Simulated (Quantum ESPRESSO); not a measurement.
# CaC2: band edges, effective masses and transport, part 3 of 6

How do electrons and holes move in CaC2? Find the band edges, their curvature and the transport coefficients against doping.

Quantum ESPRESSO 7.5; DFT PBEsol, scalar-relativistic, plane waves, PseudoDojo stringent norm-conserving pseudopotentials.

So far, gap on the ground-state mesh (eV): step 2 (a first look on a coarse mesh) 2.34; step 3 (relaxation) 2.14. The relaxed cell has a, b, c = 3.731, 4.846, 5.261 Å (conventional setting).

## Step 4: Ground state

The self-consistent density of the unstrained cell, on which its band runs build.

Input file scf.in:

```
&CONTROL
  calculation = 'scf'
  prefix      = 'x'
  outdir      = './tmp'
  pseudo_dir  = './pseudo'
  tprnfor     = .true.
  tstress     = .true.
/
&SYSTEM
  ibrav       = 0
  nat         = 3
  ntyp        = 2
  ecutwfc     = 82.0
  occupations = 'fixed'
  nbnd        = 11
/
&ELECTRONS
  conv_thr         = 1.0d-12
  mixing_beta      = 0.7
  electron_maxstep = 100
/
ATOMIC_SPECIES
 Ca     40.0780  Ca.upf
 C      12.0110  C.upf
CELL_PARAMETERS angstrom
    -1.865517651    2.422785114    2.630573866
     1.865517651   -2.422785114    2.630573866
     1.865517651    2.422785114   -2.630573866
ATOMIC_POSITIONS crystal
 Ca     0.000000000   0.000000000   0.000000000
 C      0.370160565   0.500000000   0.870160565
 C      0.629839435   0.500000000   0.129839435
K_POINTS automatic
 8 8 8 0 0 0
```

Launch:

```console
> OMP_NUM_THREADS=1 mpirun -n 4 pw.x -nk 4 -in scf.in > scf.out
```

What it wrote:

```text
[banner, memory and clock lines left out]
Program PWSCF v.7.5

     Message from routine setup:
     using ibrav=0 with symmetry is DISCOURAGED, use correct ibrav instead

     G-vector sticks info

     bravais-lattice index     =            0
     lattice parameter (alat)  =       7.6224  a.u.
     unit-cell volume          =     320.9382 (a.u.)^3
     number of atoms/cell      =            3
     number of atomic types    =            2
     number of electrons       =        18.00
     number of Kohn-Sham states=           11
     kinetic-energy cutoff     =      82.0000  Ry
     charge density cutoff     =     328.0000  Ry
     scf convergence threshold =      1.0E-12
     mixing beta               =       0.7000
     number of iterations used =            8  plain     mixing
     Exchange-correlation= PBESOL
                           (   1   4  10   8   0   0   0)

     celldm(1)=   7.622407  celldm(2)=   0.000000  celldm(3)=   0.000000
     celldm(4)=   0.000000  celldm(5)=   0.000000  celldm(6)=   0.000000

     crystal axes: (cart. coord. in units of alat)
               a(1) = (  -0.462494   0.600650   0.652165 )
               a(2) = (   0.462494  -0.600650   0.652165 )
               a(3) = (   0.462494   0.600650  -0.652165 )

     reciprocal axes: (cart. coord. in units 2 pi/alat)
               b(1) = (  0.000000  0.832431  0.766678 )
               b(2) = (  1.081095  0.000000  0.766678 )
               b(3) = (  1.081095  0.832431  0.000000 )

     PseudoPot. # 1 for Ca read from file:
     ./pseudo/Ca.upf
     Pseudo is Norm-conserving + core correction, Zval = 10.0
     Using radial grid of 1746 points,  6 beta functions with:
                l(1) =   0
                l(2) =   0
                l(3) =   1
                l(4) =   1
                l(5) =   2
                l(6) =   2

     PseudoPot. # 2 for C  read from file:
     ./pseudo/C.upf
     Pseudo is Norm-conserving + core correction, Zval =  4.0
     Using radial grid of 1248 points,  4 beta functions with:
                l(1) =   0
                l(2) =   0
                l(3) =   1
                l(4) =   1

     atomic species   valence    mass     pseudopotential
     Ca               10.00    40.07800     Ca( 1.00)
     C                 4.00    12.01100     C ( 1.00)

      8 Sym. Ops., with inversion, found

   Cartesian axes

     site n.     atom                  positions (alat units)
         1        Ca     tau(   1) = (   0.0000000   0.0000000   0.0000000  )
         2        C      tau(   2) = (   0.4624940   0.4446740  -0.0000000  )
         3        C      tau(   3) = (   0.0000000   0.1559762   0.6521646  )

     number of k points=    95
                       cart. coord. in units 2pi/alat
        k(    1) = (   0.0000000   0.0000000   0.0000000), wk =   0.0039062
        k(    2) = (   0.1351369   0.1040539   0.0000000), wk =   0.0156250
        k(    3) = (   0.2702738   0.2081078   0.0000000), wk =   0.0156250
        k(    4) = (   0.4054107   0.3121617   0.0000000), wk =   0.0156250
        k(    5) = (  -0.5405476  -0.4162156   0.0000000), wk =   0.0078125
        k(    6) = (   0.1351369   0.0000000   0.0958347), wk =   0.0156250
        k(    7) = (   0.2702738   0.1040539   0.0958347), wk =   0.0312500
        k(    8) = (   0.4054107   0.2081078   0.0958347), wk =   0.0312500
        k(    9) = (   0.5405476   0.3121617   0.0958347), wk =   0.0312500
        k(   10) = (  -0.4054107  -0.4162156   0.0958347), wk =   0.0312500
        k(   11) = (  -0.2702738  -0.3121617   0.0958347), wk =   0.0312500
        k(   12) = (  -0.1351369  -0.2081078   0.0958347), wk =   0.0312500
        k(   13) = (   0.0000000  -0.1040539   0.0958347), wk =   0.0156250
        k(   14) = (   0.2702738   0.0000000   0.1916694), wk =   0.0156250
        k(   15) = (   0.4054107   0.1040539   0.1916694), wk =   0.0312500
        k(   16) = (   0.5405476   0.2081078   0.1916694), wk =   0.0312500
[...]
k(   88) = (  -0.5405476   0.0000000   0.0000000), wk =   0.0078125
        k(   89) = (  -0.0000000   0.0000000   0.5750082), wk =   0.0078125
        k(   90) = (  -1.0810952  -0.1040539  -0.0958347), wk =   0.0156250
        k(   91) = (  -0.9459583  -0.0000000  -0.0958347), wk =   0.0156250
        k(   92) = (   0.0000000   0.6243235   0.0000000), wk =   0.0078125
        k(   93) = (  -0.9459583  -0.1040539   0.0000000), wk =   0.0156250
        k(   94) = (  -0.8108214  -0.0000000   0.0000000), wk =   0.0078125
        k(   95) = (  -1.0810952  -0.8324313  -0.7666776), wk =   0.0039062

     Dense  grid:    32171 G-vectors     FFT dimensions: (  45,  45,  45)

     Initial potential from superposition of free atoms

     starting charge      17.9952, renormalised to      18.0000
     Starting wfcs are   13 randomized atomic wfcs

     per-process dynamical memory:    40.3 Mb

     Self-consistent Calculation

     iteration #  1     ecut=    82.00 Ry     beta= 0.70
     Davidson diagonalization with overlap
     ethr =  1.00E-02,  avg # of iterations =  3.5

     total energy              =    -101.10387686 Ry
     estimated scf accuracy    <       0.49044555 Ry

     iteration #  2     ecut=    82.00 Ry     beta= 0.70
     Davidson diagonalization with overlap
     ethr =  2.72E-03,  avg # of iterations =  4.5

     total energy              =    -101.24618942 Ry
     estimated scf accuracy    <       0.17951296 Ry

     iteration #  3     ecut=    82.00 Ry     beta= 0.70
     Davidson diagonalization with overlap
     ethr =  9.97E-04,  avg # of iterations =  2.5

     total energy              =    -101.28605332 Ry
     estimated scf accuracy    <       0.00160676 Ry

     iteration #  4     ecut=    82.00 Ry     beta= 0.70
     Davidson diagonalization with overlap
     ethr =  8.93E-06,  avg # of iterations =  9.7

     total energy              =    -101.28907947 Ry
     estimated scf accuracy    <       0.00158326 Ry

     iteration #  5     ecut=    82.00 Ry     beta= 0.70
     Davidson diagonalization with overlap
     ethr =  8.80E-06,  avg # of iterations =  2.9

     total energy              =    -101.28925242 Ry
     estimated scf accuracy    <       0.00008408 Ry

     iteration #  6     ecut=    82.00 Ry     beta= 0.70
     Davidson diagonalization with overlap
     ethr =  4.67E-07,  avg # of iterations =  5.8

     total energy              =    -101.28931490 Ry
     estimated scf accuracy    <       0.00003651 Ry

     iteration #  7     ecut=    82.00 Ry     beta= 0.70
     Davidson diagonalization with overlap
     ethr =  2.03E-07,  avg # of iterations =  2.0

[...]
3.9129   8.0554   9.5420

          k = 0.5405 0.2081 0.1917 (  4025 PWs)   bands (ev):

   -33.6917 -14.9011 -14.8459 -14.8138  -7.3862   1.1363   2.2073   3.1868
     3.9549   8.0755   9.1874

          k = 0.6757 0.3122 0.1917 (  4029 PWs)   bands (ev):

[...]
k =-0.2703-0.4162 0.1917 (  4030 PWs)   bands (ev):

[...]
k =-0.1351-0.3122 0.1917 (  4021 PWs)   bands (ev):

[...]
k = 0.0000-0.2081 0.1917 (  4006 PWs)   bands (ev):

[...]
k = 0.1351-0.1041 0.1917 (  4006 PWs)   bands (ev):

[...]
k = 0.4054 0.0000 0.2875 (  4017 PWs)   bands (ev):

[...]
k = 0.5405 0.1041 0.2875 (  4028 PWs)   bands (ev):

[...]
k = 0.6757 0.2081 0.2875 (  4024 PWs)   bands (ev):

[...]
k = 0.8108 0.3122 0.2875 (  4028 PWs)   bands (ev):

[...]
k =-0.1351-0.4162 0.2875 (  4020 PWs)   bands (ev):

[...]
k =-0.0000-0.3122 0.2875 (  4020 PWs)   bands (ev):

[...]
k = 0.1351-0.2081 0.2875 (  4012 PWs)   bands (ev):

[...]
k = 0.2703-0.1041 0.2875 (  4013 PWs)   bands (ev):

[...]
k =-0.5405-0.0000-0.3833 (  4032 PWs)   bands (ev):

[...]
k =-0.4054 0.1041-0.3833 (  4013 PWs)   bands (ev):

[...]
k =-0.2703 0.2081-0.3833 (  4025 PWs)   bands (ev):

[...]
k =-0.1351 0.3122-0.3833 (  4016 PWs)   bands (ev):

[...]
k =-1.0811-0.4162-0.3833 (  4004 PWs)   bands (ev):

[...]
k =-0.2703-0.3122 0.2875 (  4024 PWs)   bands (ev):

[...]
k = 0.0000-0.1041 0.2875 (  4026 PWs)   bands (ev):

[...]
k =-0.0000-0.2081 0.3833 (  4022 PWs)   bands (ev):

[...]
k = 0.1351-0.1041 0.3833 (  4023 PWs)   bands (ev):

[...]
k =-1.0811-0.3122-0.2875 (  4019 PWs)   bands (ev):

[...]
k =-0.9460-0.2081-0.2875 (  4018 PWs)   bands (ev):

[...]
k =-0.8108-0.1041-0.2875 (  4022 PWs)   bands (ev):

[...]
k =-0.6757-0.0000-0.2875 (  4029 PWs)   bands (ev):

[...]
k = 0.0000 0.4162-0.1917 (  4015 PWs)   bands (ev):

[...]
k =-0.9460-0.3122-0.1917 (  4024 PWs)   bands (ev):

[...]
k =-0.8108-0.2081-0.1917 (  4029 PWs)   bands (ev):

[...]
k =-0.6757-0.1041-0.1917 (  4027 PWs)   bands (ev):

[...]
k =-0.5405-0.0000-0.1917 (  4029 PWs)   bands (ev):

[...]
k = 0.0000 0.3122-0.0958 (  4007 PWs)   bands (ev):

[...]
k = 0.1351 0.4162-0.0958 (  4021 PWs)   bands (ev):

[...]
k =-0.8108-0.3122-0.0958 (  4039 PWs)   bands (ev):

[...]
k =-0.6757-0.2081-0.0958 (  4030 PWs)   bands (ev):

[...]
k =-0.5405-0.1041-0.0958 (  4021 PWs)   bands (ev):

[...]
k =-0.4054-0.0000-0.0958 (  4025 PWs)   bands (ev):

[...]
k = 0.1351 0.3122 0.0000 (  4016 PWs)   bands (ev):

[...]
k = 0.2703 0.4162 0.0000 (  4021 PWs)   bands (ev):

[...]
k =-0.6757-0.3122 0.0000 (  4025 PWs)   bands (ev):

[...]
k =-0.5405-0.2081 0.0000 (  4022 PWs)   bands (ev):

[...]
k =-0.4054-0.1041 0.0000 (  4037 PWs)   bands (ev):

[...]
k =-0.2703 0.0000 0.0000 (  4030 PWs)   bands (ev):

[...]
k = 0.5405 0.4162 0.3833 (  4032 PWs)   bands (ev):

[...]
k = 0.0000 0.0000 0.3833 (  4034 PWs)   bands (ev):

[...]
k =-0.0000-0.1041 0.4792 (  4019 PWs)   bands (ev):

[...]
k = 0.1351 0.0000 0.4792 (  4023 PWs)   bands (ev):

[...]
k =-1.0811-0.2081-0.1917 (  4030 PWs)   bands (ev):

[...]
k =-0.9460-0.1041-0.1917 (  4028 PWs)   bands (ev):

[...]
k =-0.8108-0.0000-0.1917 (  4025 PWs)   bands (ev):

[...]
k = 0.0000 0.5203-0.0958 (  4035 PWs)   bands (ev):

[...]
k =-0.9460-0.2081-0.0958 (  4043 PWs)   bands (ev):

[...]
k =-0.8108-0.1041-0.0958 (  4030 PWs)   bands (ev):

[...]
k =-0.6757 0.0000-0.0958 (  4031 PWs)   bands (ev):

[...]
k = 0.0000 0.4162 0.0000 (  4027 PWs)   bands (ev):

[...]
k = 0.1351 0.5203 0.0000 (  4034 PWs)   bands (ev):

[...]
k =-0.8108-0.2081 0.0000 (  4043 PWs)   bands (ev):

[...]
k =-0.6757-0.1041 0.0000 (  4041 PWs)   bands (ev):

[...]
k =-0.5405 0.0000 0.0000 (  4024 PWs)   bands (ev):

   -33.6919 -14.8671 -14.8464 -14.8327  -7.4401   1.2050   2.0209   3.1824
     4.2126   8.5927  10.0047

          k =-0.0000 0.0000 0.5750 (  4046 PWs)   bands (ev):

   -33.6962 -14.9136 -14.8947 -14.7208  -7.4478   1.1966   2.0219   3.5275
     3.7187   8.9802   9.2022

          k =-1.0811-0.1041-0.0958 (  4054 PWs)   bands (ev):

   -33.6951 -14.9210 -14.8948 -14.7237  -7.4650   0.9553   2.2962   3.6530
     3.6737   8.9881   9.5605

          k =-0.9460-0.0000-0.0958 (  4046 PWs)   bands (ev):

   -33.6937 -14.9096 -14.8977 -14.7470  -7.4498   1.1026   2.2780   3.3871
     3.6027   9.3214   9.4594

          k = 0.0000 0.6243 0.0000 (  4057 PWs)   bands (ev):

   -33.6961 -14.9054 -14.8985 -14.7201  -7.4782   0.6694   2.4769   3.5836
     4.1087   9.1707  10.1367

          k =-0.9460-0.1041 0.0000 (  4046 PWs)   bands (ev):

   -33.6936 -14.9046 -14.9009 -14.7471  -7.4617   0.9632   2.4189   3.3676
     3.7495   9.2763   9.7622

          k =-0.8108-0.0000 0.0000 (  4032 PWs)   bands (ev):

   -33.6913 -14.8918 -14.8808 -14.8015  -7.4245   1.0523   2.5566   2.7979
     3.8310   9.7887  10.3538

          k =-1.0811-0.8324-0.7667 (  4086 PWs)   bands (ev):

   -33.6940 -14.9146 -14.9089 -14.7271  -7.4787   1.0997   2.3180   3.4460
     3.6737   8.9153   9.4368

     highest occupied, lowest unoccupied level (ev):     4.5858    6.7279

!    total energy              =    -101.28932228 Ry
     estimated scf accuracy    <          1.5E-13 Ry

     The total energy is the sum of the following terms:
     one-electron contribution =     -30.34494090 Ry
     hartree contribution      =      21.15153647 Ry
     xc contribution           =     -22.85265075 Ry
     ewald contribution        =     -69.24326710 Ry

     convergence has been achieved in  12 iterations

     Forces acting on atoms (cartesian axes, Ry/au):

     atom    1 type  1   force =     0.00000000    0.00000000    0.00000000
     atom    2 type  2   force =     0.00000000    0.00001714    0.00000000
     atom    3 type  2   force =    -0.00000000   -0.00001714   -0.00000000

     Total force =     0.000024     Total SCF correction =     0.000000

     Computing stress (Cartesian axis) and pressure

          total   stress  (Ry/bohr**3)                   (kbar)     P=       -0.23
  -0.00000149  -0.00000000  -0.00000000           -0.22       -0.00       -0.00
  -0.00000000  -0.00000161  -0.00000000           -0.00       -0.24       -0.00
  -0.00000000  -0.00000000  -0.00000155           -0.00       -0.00       -0.23

     XML data file, charge density, pseudopotentials, collected wavefunctions
```

Wall time 32 s (4 MPI ranks of Arm Neoverse V1, shared host); peak memory 0.09 GiB; 2.1 min of CPU time.

At this level the gap is 2.14 eV on the k-mesh of the self-consistent run, which can miss the band edges.

[end of part 3 of 6]

[Launcher and loader lines and one remark on files are left out of these logs.]

[Logs are printed without paths, hosts, clocks, repeated set-up lines and the standing remarks that a program may print on its own settings, such as how far it seeks lower states.]

[Hosts, paths, dates, database ids (printed as entryN), source tags and the programs' standing remarks are cut or masked in the printed files.]
